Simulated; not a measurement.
## Angle-resolved view of the (100) face of fcc Ni (8-atom slab)

Wanted: the bands by layer, the work function or ionisation potential, and valence spectra of the (100) face of fcc Ni (8-atom slab).

What experiments report for this system:
- Work function, clean Ni(100): 5.2 eV (UPS, spectrum width with He I; sputtered and annealed single crystal in ultra high vacuum). “Adsorption of Carbon Dioxide on Mono-Layer Thick Oxidized Samarium Films on Ni(100)”, 2021, pmc:8401028.

Main program and level: unnamed code; DFT, PBEsol, plane-wave PAW, default files, scalar-relativistic.

This is a report of a sequence of runs, with most program output left out.

### 1. Starting point

It takes space group Fm-3m (No. 225, cubic). The conventional cell has a = 3.524 Å, b = 3.524 Å, c = 3.524 Å, α = 90.00°, β = 90.00°, γ = 90.00°. Nearest to Ni lie 12 Ni at 2.49 Å.

### 2. The crystal that the slab is cut from

The crystal itself, as given and without relaxation, is the reference for what the surface changes.

input.yaml

```yaml
crystal:
  lattice:
    - [0.0, 1.761935, 1.761935]
    - [1.761935, 0.0, 1.761935]
    - [1.761935, 1.761935, 0.0]
  atoms:
    - { symbol: Ni, position: [0.0, 0.0, 0.0], spin: 1.0 }
magnetization:
  spin_polarized: true
kpoints:
  mp_grid: { grid: [12, 12, 12] }
scf:
  occupations: { method: fermi_dirac, width: 0.05 }
  n_extra_bands: 4
hamiltonian:
  xc: pbesol
  pseudopotentials: { kind: paw }
output:
  forces: true
  stress: true
```

Run with:

```sh
> dft run input.yaml --threads 4 --pin off --max-ram 12288MiB --backend cpu --events-out ev --progress --plain --runs-dir out
```

It took 4.8 s on 4 threads of Arm Neoverse V1, shared host; peak memory 0.3 GiB.

Numbers from this step:

* free energy: -5804.9606 eV
* energy at zero smearing: -5804.9535 eV
* smearing term TS: 0.01419 eV
* Fermi energy: 17.88 eV
* magnetization: 0.6882 μB
* absolute magnetization: 0.7778 μB
* site moments: 0.7265 μB
* symmetry operations: 48
* pressure: -10.19 GPa

At this lattice the functional leaves a pressure of -10.2 GPa, which narrows the bands against the functional's own equilibrium.

The run ends at a pressure of -10.19 GPa.

### 3. Relaxing the atoms

System of this step: Ni. The cell holds 8 atoms: 8 Ni. Cell: a = 2.492 Å, b = 3.524 Å, c = 25.334 Å, α = 90.0°, β = 90.0°, γ = 135.0°. It derives from Ni. How the cell was made: stoichiometric; both faces alike. Regions: L1, 1 atom (1 Ni); L2, 1 atom (1 Ni); L3, 1 atom (1 Ni); mid, 2 atoms (2 Ni); rest, 3 atoms (3 Ni). Vacuum lies along c.

Levels and vacuum steps follow bond lengths, so the atoms are relaxed first. 2 atoms are held to stand for the bulk.

input.yaml

```yaml
crystal:
  lattice:
    - [2.491752373, 0.0, 0.0]
    - [-2.491752373, 2.491752373, 0.0]
    - [0.0, 0.0, 25.333545]
  atoms:
    - { symbol: Ni, position: [1.0, 1.0, 0.743423196], spin: 1.0 }
    - { symbol: Ni, position: [1.0, 0.5, 0.673873712], spin: 1.0 }
    - { symbol: Ni, position: [1.0, 1.0, 0.604324227], spin: 1.0 }
    - { symbol: Ni, position: [1.0, 0.5, 0.534774742], spin: 1.0 }
    - { symbol: Ni, position: [1.0, 1.0, 0.465225258], spin: 1.0 }
    - { symbol: Ni, position: [1.0, 0.5, 0.395675773], spin: 1.0 }
    - { symbol: Ni, position: [1.0, 1.0, 0.326126288], spin: 1.0 }
    - { symbol: Ni, position: [1.0, 0.5, 0.256576804], spin: 1.0 }
magnetization:
  spin_polarized: true
kpoints:
  mp_grid: { grid: [16, 16, 1] }
scf:
  occupations: { method: fermi_dirac, width: 0.05 }
  n_extra_bands: 8
hamiltonian:
  xc: pbesol
  pseudopotentials: { kind: paw }
output:
  forces: true
  write_potential: true
  volumetric_format: []
relax:
  f_tol: 0.03
  max_steps: 45
  constraints: [{ sites: [3, 4] }]
```

Run time: 2.3 min. Hardware: 4 threads; peak memory 1.2 GiB; 8 min of CPU time.

Step by step:

| step | energy less that of the first step (eV) | largest force component (eV/Å) |
| --- | --- | --- |
| 1 | 0.0000 | 0.7382 |
| 2 | -0.0997 | 0.4715 |
| 3 | -0.1543 | 0.0624 |
| 4 | -0.1549 | 0.0006 |

Forces are held to the 16 operations that the run works with; a distortion that breaks them can't arise in this run.

The atoms that moved most (Å):

| atom | dx | dy | dz | length |
| --- | --- | --- | --- | --- |
| Ni1 | 0.000 | 0.000 | -0.257 | 0.257 |
| Ni8 | 0.000 | 0.000 | 0.257 | 0.257 |
| Ni7 | 0.000 | 0.000 | 0.123 | 0.123 |
| Ni2 | 0.000 | 0.000 | -0.123 | 0.123 |
| Ni3 | 0.000 | 0.000 | -0.071 | 0.071 |
| Ni6 | 0.000 | 0.000 | 0.071 | 0.071 |

This step gave:

| Property | Result |
| --- | --- |
| free energy | -46437.7350 eV |
| energy at zero smearing | -46437.6786 eV |
| smearing term TS | 0.1128 eV |
| Fermi energy | 7.772 eV |
| magnetization | 5.182 μB |
| absolute magnetization | 5.863 μB |
| site moments | 0.7499, 0.6776, 0.6670, 0.6457, 0.6457, 0.6670, 0.6776, 0.7499 μB |
| symmetry operations | 16 |
| work function, upper face | 5.024 eV |
| work function, lower face | 5.024 eV |

The relaxation ends 19 meV an atom lower, with a largest force component of 6.2e-4 eV/Å on the free atoms.

### 4. Bands by layer

This is the main run. States are solved along the surface zone's path and weighed by where they lie along the normal, since photoemission sees the top layers.

input.yaml

```yaml
crystal:
  lattice:
    - [2.491752373, 0.0, 0.0]
    - [-2.491752373, 2.491752373, 0.0]
    - [0.0, 0.0, 25.333545]
  atoms:
    - { symbol: Ni, position: [1.0, 1.0, 0.7332877697], spin: 1.0 }
    - { symbol: Ni, position: [1.0, 0.5, 0.6690294446], spin: 1.0 }
    - { symbol: Ni, position: [1.0, 1.0, 0.6015184451], spin: 1.0 }
    - { symbol: Ni, position: [1.0, 0.5, 0.534774742], spin: 1.0 }
    - { symbol: Ni, position: [1.0, 1.0, 0.465225258], spin: 1.0 }
    - { symbol: Ni, position: [1.0, 0.5, 0.3984815549], spin: 1.0 }
    - { symbol: Ni, position: [1.0, 1.0, 0.3309705554], spin: 1.0 }
    - { symbol: Ni, position: [1.0, 0.5, 0.2667122303], spin: 1.0 }
magnetization:
  spin_polarized: true
kpoints:
  mp_grid: { grid: [20, 20, 1] }
scf:
  occupations: { method: fermi_dirac, width: 0.05 }
  n_extra_bands: 8
hamiltonian:
  xc: pbesol
  pseudopotentials: { kind: paw }
output:
  forces: true
  write_potential: true
  volumetric_format: []
  efg: { contact_densities: true }
  dos:
    projected: true
    de: 0.05
    e_range: [-30, 12]
    method: { smearing: { sigma: 0.15, scheme: gaussian } }
  eigenstates:
    kpoints:
      - [0.5, 0.0, 0.0]
      - [0.45833333, 0.0, 0.0]
      - [0.41666667, 0.0, 0.0]
      - [0.375, 0.0, 0.0]
      - [0.33333333, 0.0, 0.0]
      - [0.29166667, 0.0, 0.0]
      # [... 29 more points ...]
      - [0.05555556, 0.05555556, 0.0]
      - [0.02777778, 0.02777778, 0.0]
    e_range: [-8.0, 4.0]
    unfold:
      supercell_matrix: [[1, 0, 0], [0, 1, 0], [0, 0, 1]]
      layers:
        axis: 3
        edges: [0.108818, 0.364726, 0.401986, 0.598014, 0.635273, 0.891181]
```

Elapsed: 82 s, on 4 threads; peak memory 1.5 GiB; 5 min of CPU time.

Numbers from this step:

```
free energy                                    : -46437.7369 eV
energy at zero smearing                        : -46437.6807 eV
smearing term TS                               : 0.1124 eV
Fermi energy                                   : 7.775 eV
magnetization                                  : 5.235 μB
absolute magnetization                         : 5.923 μB
site moments                                   : 0.7545, 0.6841, 0.6747, 0.6555, 0.6555, 0.6747, 0.6841, 0.7545 μB
zero of energy                                 : Fermi level
share of occupied states in no projected shell : 0.0218 of the occupied states in the window
DOS at the Fermi level                         : 13.64 states/eV/cell
work function, upper face                      : 5.017 eV
work function, lower face                      : 5.017 eV
```

A(k,E), total, spin up over k along the path and E. Zero: Fermi level.

Ten even steps from '_' (0.1 eV⁻¹) to '@' (17.0 eV⁻¹), each cell a mean:
```
________________________::--::....____..__________________::
..__........__......__..::::::......__........__......__..::
--::::......::::::....::::::..::::::....::....::::::....::::
@@%%++----==++****++++++============++++======++****++++++==
**%%%%++++**######****++++++++++**##++++++++**######****++++
==++##%%####%%%%%%%%++==========**##**====**##%%%%%%##++==--
::::--**##**********++++====++++++--++++**************++++==
::::::::++##**++++**%%%%##**##==::::----==**##**++++##%%%%**
..::::--==++********%%@@@@@@##++----==++++++**********%%@@@@
..::--++==----------==++********++----==**++==--------==++**
::--==****--::....::::::::::--++========++==--::..::::::::::
====++**++--::..::::::::......--++++++======::::..::::::....
++++++--::--::::::::--::::::::--==++++==--::--::::::::::::::
====--....::::::::::....::::::::::::--==::..::::::::::....::
--::....__....::::......------::................::::......--
______..____......____..::........______..____......____..::
______________________..________________________________..__
______________________..________________________________..__
____________________________________________________________
____________________________________________________________
____________________________________________________________
____________________________________________________________
```
Columns: k along the path (Å⁻¹) from 0 to 7.12 (not evenly spaced); rows upwards: E (eV) from -7.7 to 0.772.

A(k,E), total, spin dn over k along the path and E. Zero: Fermi level.

Values in eV⁻¹, 12 rows by 16 columns, each cell a mean:
```
 9.6  5.3  4.6  5.9  6.9  5.7  7.1  6.1  5.6  5.4  5.5  4.9  5.9  6.9  5.7  7.1
11.2 12.0  8.8 11.7 11.8  9.8  8.4  8.0  9.2 11.1  8.4  9.4 11.5 11.8  9.8  8.4
 4.7  8.2 12.5 11.9 12.0 10.0  7.6  7.4  9.2  7.9  8.9 10.6 11.8 12.0 10.0  7.6
 3.3  4.4  7.9 10.4 10.1 12.9 14.2 12.6  6.2  5.2  6.4  9.4 10.6 10.1 12.9 14.2
 3.8  7.0  8.3  4.4  4.0  6.0  7.9  9.1  8.8  6.4  8.0  8.4  4.5  4.0  6.0  7.9
 7.4  9.2  6.6  3.5  3.2  4.2  2.7  2.5  7.5  9.1  7.4  5.9  3.5  3.2  4.2  2.7
 7.7  5.2  3.4  3.6  3.3  3.8  3.4  3.8  4.7  5.9  6.1  3.4  3.7  3.3  3.8  3.4
 3.6  2.4  1.6  2.7  3.1  1.9  4.1  5.3  2.8  2.6  2.5  1.7  2.7  3.1  1.9  4.1
 0.6  1.3  1.3  1.3  1.5  1.3  1.9  1.2  1.5  0.8  1.0  1.5  1.3  1.5  1.3  1.9
 0.3  0.4  1.4  1.0  0.8  1.3  0.9  0.3  0.3  0.3  0.3  1.4  1.0  0.8  1.3  0.9
 0.2  0.2  1.2  1.0  1.0  1.4  0.3  0.2  0.2  0.2  0.2  1.1  1.0  1.0  1.4  0.3
 0.1  0.1  0.9  1.0  1.0  1.1  0.1  0.1  0.1  0.1  0.1  0.8  1.0  1.0  1.1  0.1
```
Columns: k along the path (Å⁻¹) from 0 to 7.12 (not evenly spaced); rows upwards: E (eV) from -7.7 to 0.772.

A(k,E), top over k along the path and E. Zero: Fermi level.

Values in eV⁻¹, 12 rows by 16 columns, each cell a mean:
```
2.73 1.85 1.70 2.20 2.53 2.01 2.82 2.82 1.98 1.81 1.75 1.79 2.19 2.53 2.01 2.82
5.29 4.45 3.52 4.43 4.58 3.88 3.66 3.23 3.73 4.26 3.53 3.67 4.39 4.58 3.88 3.66
4.41 5.59 5.85 6.48 6.55 5.67 4.50 4.38 5.27 5.36 5.11 5.60 6.44 6.55 5.67 4.50
2.02 3.20 5.18 5.30 5.18 5.83 5.76 5.38 4.10 3.33 4.08 5.26 5.34 5.18 5.83 5.76
1.81 3.04 4.12 3.53 3.36 4.41 5.33 5.25 3.86 3.00 3.67 4.39 3.56 3.36 4.41 5.33
3.12 4.14 3.59 1.90 1.74 2.36 2.02 2.27 3.98 4.00 3.82 3.37 1.92 1.74 2.36 2.02
3.97 3.44 2.56 2.02 1.76 2.24 1.95 2.12 2.92 3.67 3.27 2.38 2.04 1.76 2.24 1.95
2.38 1.52 0.94 1.87 2.05 1.28 1.86 2.21 1.62 1.61 1.68 1.05 1.84 2.05 1.28 1.86
0.49 0.65 0.73 0.70 0.81 0.69 1.16 0.91 0.73 0.45 0.52 0.80 0.69 0.81 0.69 1.16
0.16 0.21 0.71 0.49 0.41 0.69 0.44 0.19 0.17 0.15 0.16 0.71 0.50 0.41 0.69 0.44
0.09 0.09 0.59 0.53 0.53 0.71 0.13 0.10 0.09 0.09 0.09 0.54 0.54 0.53 0.71 0.13
0.06 0.06 0.38 0.59 0.57 0.50 0.07 0.06 0.06 0.06 0.06 0.34 0.59 0.57 0.50 0.07
```
Columns: k along the path (Å⁻¹) from 0 to 7.12 (not evenly spaced); rows upwards: E (eV) from -7.7 to 0.772.

A(k,E), middle over k along the path and E. Zero: Fermi level.

Values in eV⁻¹, 12 rows by 16 columns, each cell a mean:
```
3.7 2.3 2.0 2.3 2.5 2.2 3.2 3.6 2.7 2.5 2.6 2.1 2.3 2.5 2.2 3.2
6.4 5.4 4.1 5.5 5.9 4.8 4.8 4.3 4.6 5.1 4.2 4.4 5.4 5.9 4.8 4.8
6.0 6.9 7.2 8.3 8.7 6.6 5.5 5.2 5.9 6.3 5.5 6.7 8.2 8.7 6.6 5.5
2.8 4.2 6.7 7.8 7.7 7.9 7.9 7.3 5.2 4.5 5.3 6.6 7.9 7.7 7.9 7.9
2.6 4.1 6.1 5.4 5.0 7.3 8.4 8.3 5.9 4.3 5.8 6.9 5.5 5.0 7.3 8.4
4.0 6.2 5.8 3.0 2.7 3.8 3.5 3.8 6.1 5.9 5.8 5.5 3.0 2.7 3.8 3.5
6.2 5.9 3.6 2.5 2.3 2.8 2.0 2.1 4.7 6.2 5.0 3.3 2.5 2.3 2.8 2.0
4.2 2.4 1.6 2.4 2.5 1.8 3.1 4.2 2.6 2.7 3.1 1.7 2.4 2.5 1.8 3.1
0.9 1.2 1.1 1.1 1.3 1.1 2.2 1.8 1.6 0.9 1.0 1.2 1.1 1.3 1.1 2.2
0.3 0.4 1.0 0.8 0.6 1.0 0.9 0.3 0.3 0.3 0.3 1.2 0.8 0.6 1.0 0.9
0.1 0.2 0.9 0.8 0.9 1.1 0.2 0.2 0.2 0.1 0.1 0.9 0.8 0.9 1.1 0.2
0.1 0.1 0.7 0.7 0.7 0.8 0.1 0.1 0.1 0.1 0.1 0.7 0.7 0.7 0.8 0.1
```
Columns: k along the path (Å⁻¹) from 0 to 7.12 (not evenly spaced); rows upwards: E (eV) from -7.7 to 0.772.

Peaks of A(k,E) at the labelled points: for each region the eleven nearest the zero at most, each over 6 % of that point's highest, and the highest may be left out; weight and spread sum the levels within three half widths or 0.3 eV, so near peaks share levels. Peaks of the spectral function, the first 40 of 113 rows:

| point | weight on | E (eV) | A (1/eV) | weight near the peak | rms spread of levels (eV) |
| --- | --- | --- | --- | --- | --- |
| (½,0) | total | -4.2 | 17.32 | 20 | 0.302 |
| (½,0) | total | -3.74 | 18.7 | 24 | 0.367 |
| (½,0) | total | -2.74 | 9.4 | 8 | 0.252 |
| (½,0) | total | -2.02 | 8.612 | 4 | 0.048 |
| (½,0) | total | -1.2 | 13.76 | 14 | 0.287 |
| (½,0) | total | -0.54 | 28.63 | 24 | 0.217 |
| (½,0) | total | 0.22 | 18.16 | 18 | 0.284 |
| (½,0) | top | -4.18 | 3.932 | 4.515 | 0.3 |
| (½,0) | top | -3.74 | 4.578 | 6.067 | 0.37 |
| (½,0) | top | -3.28 | 3.843 | 4.782 | 0.324 |
| (½,0) | top | -2.74 | 2.279 | 2.277 | 0.248 |
| (½,0) | top | -2 | 2.173 | 1.009 | 0.048 |
| (½,0) | top | -1.2 | 3.499 | 3.499 | 0.273 |
| (½,0) | top | -0.54 | 6.689 | 6.341 | 0.242 |
| (½,0) | top | 0.16 | 4.484 | 5.202 | 0.321 |
| (½,0) | middle | -4.22 | 6.481 | 8.681 | 0.362 |
| (½,0) | middle | -3.74 | 7.253 | 8.695 | 0.356 |
| (½,0) | middle | -2.72 | 3.479 | 2.546 | 0.238 |
| (½,0) | middle | -2.02 | 3.079 | 1.442 | 0.048 |
| (½,0) | middle | -1.22 | 4.717 | 3.066 | 0.207 |
| (½,0) | middle | -0.54 | 10.26 | 7.738 | 0.188 |
| (½,0) | middle | 0.3 | 6.477 | 4.592 | 0.141 |
| Γ | total | -6.64 | 3.687 | 2 | 0.007 |
| Γ | total | -5.44 | 4.249 | 3 | 0.283 |
| Γ | total | -4.42 | 8.582 | 9 | 0.287 |
| Γ | total | -3.66 | 7.308 | 7 | 0.344 |
| Γ | total | -2.46 | 15.16 | 12 | 0.246 |
| Γ | total | -1.72 | 22.56 | 24 | 0.28 |
| Γ | total | -1.3 | 25.87 | 32 | 0.336 |
| Γ | total | -0.64 | 28 | 30 | 0.3 |
| Γ | total | 0.2 | 15.85 | 13 | 0.218 |
| Γ | top | -6.64 | 0.896 | 0.483 | 0.007 |
| Γ | top | -5.44 | 0.898 | 0.444 | 0.204 |
| Γ | top | -4.7 | 2.29 | 2.161 | 0.199 |
| Γ | top | -4.44 | 2.304 | 2.453 | 0.281 |
| Γ | top | -3.66 | 1.8 | 1.731 | 0.343 |
| Γ | top | -2.44 | 3.68 | 2.976 | 0.247 |
| Γ | top | -1.7 | 5.275 | 6.106 | 0.294 |
| Γ | top | -1.3 | 6.532 | 7.6 | 0.323 |
| Γ | top | -0.66 | 7.429 | 7.417 | 0.286 |

* holds the states left over by the projection beside any projected weight of its own. The DOS by E, zero at the Fermi level; read off at these points; values in states/eV/cell:

| E (eV) | total | Ni 3d | Ni 4s | Ni 4p* |
| --- | --- | --- | --- | --- |
| -10.00 | 0 | 0 | 0 | 0 |
| -9.50 | 5.3e-4 | 0 | 5.3e-4 | 1.1e-6 |
| -9.00 | 0.228 | 2.2e-4 | 0.227 | 7.2e-4 |
| -8.50 | 0.503 | 0.00242 | 0.497 | 0.00333 |
| -8.00 | 0.558 | 0.00701 | 0.546 | 0.00523 |
| -7.50 | 0.857 | 0.0222 | 0.824 | 0.0105 |
| -7.00 | 0.864 | 0.0433 | 0.808 | 0.0127 |
| -6.50 | 1.09 | 0.0989 | 0.972 | 0.0191 |
| -6.00 | 1.34 | 0.205 | 1.11 | 0.0265 |
| -5.50 | 1.94 | 0.502 | 1.40 | 0.0412 |
| -5.00 | 3.46 | 1.67 | 1.72 | 0.0651 |
| -4.68 | 5.72 | 3.70 | 1.92 | 0.0976 |
| -4.50 | 6.71 | 4.76 | 1.84 | 0.116 |
| -4.00 | 11.1 | 9.43 | 1.39 | 0.244 |
| -3.50 | 13.0 | 11.9 | 0.684 | 0.417 |
| -3.00 | 12.9 | 12.1 | 0.323 | 0.479 |
| -2.68 | 16.1 | 15.1 | 0.427 | 0.618 |
| -2.50 | 17.5 | 16.4 | 0.498 | 0.594 |
| -2.00 | 19.0 | 17.8 | 0.535 | 0.607 |
| -1.50 | 20.0 | 19.1 | 0.452 | 0.393 |
| -1.00 | 21.9 | 21.1 | 0.491 | 0.300 |
| -0.68 | 26.3 | 25.5 | 0.504 | 0.283 |
| -0.50 | 20.3 | 19.5 | 0.504 | 0.244 |
| 0.00 | 13.7 | 12.9 | 0.609 | 0.186 |
| 0.50 | 4.88 | 3.80 | 0.798 | 0.281 |

(Part 1 of 2 ends here.)

[Logs are printed without paths, hosts, clocks, repeated set-up lines and the standing remarks that a program may print on its own settings, such as how far it seeks lower states.]

[Hosts, paths, dates, database ids (printed as entryN), source tags and the programs' standing remarks are cut or masked in the printed files.]

[Maps of the electrostatic potential energy from the program leave out the sawtooth potential of an applied field or a dipole correction, so their vacuum need not be flat; work functions include it.]
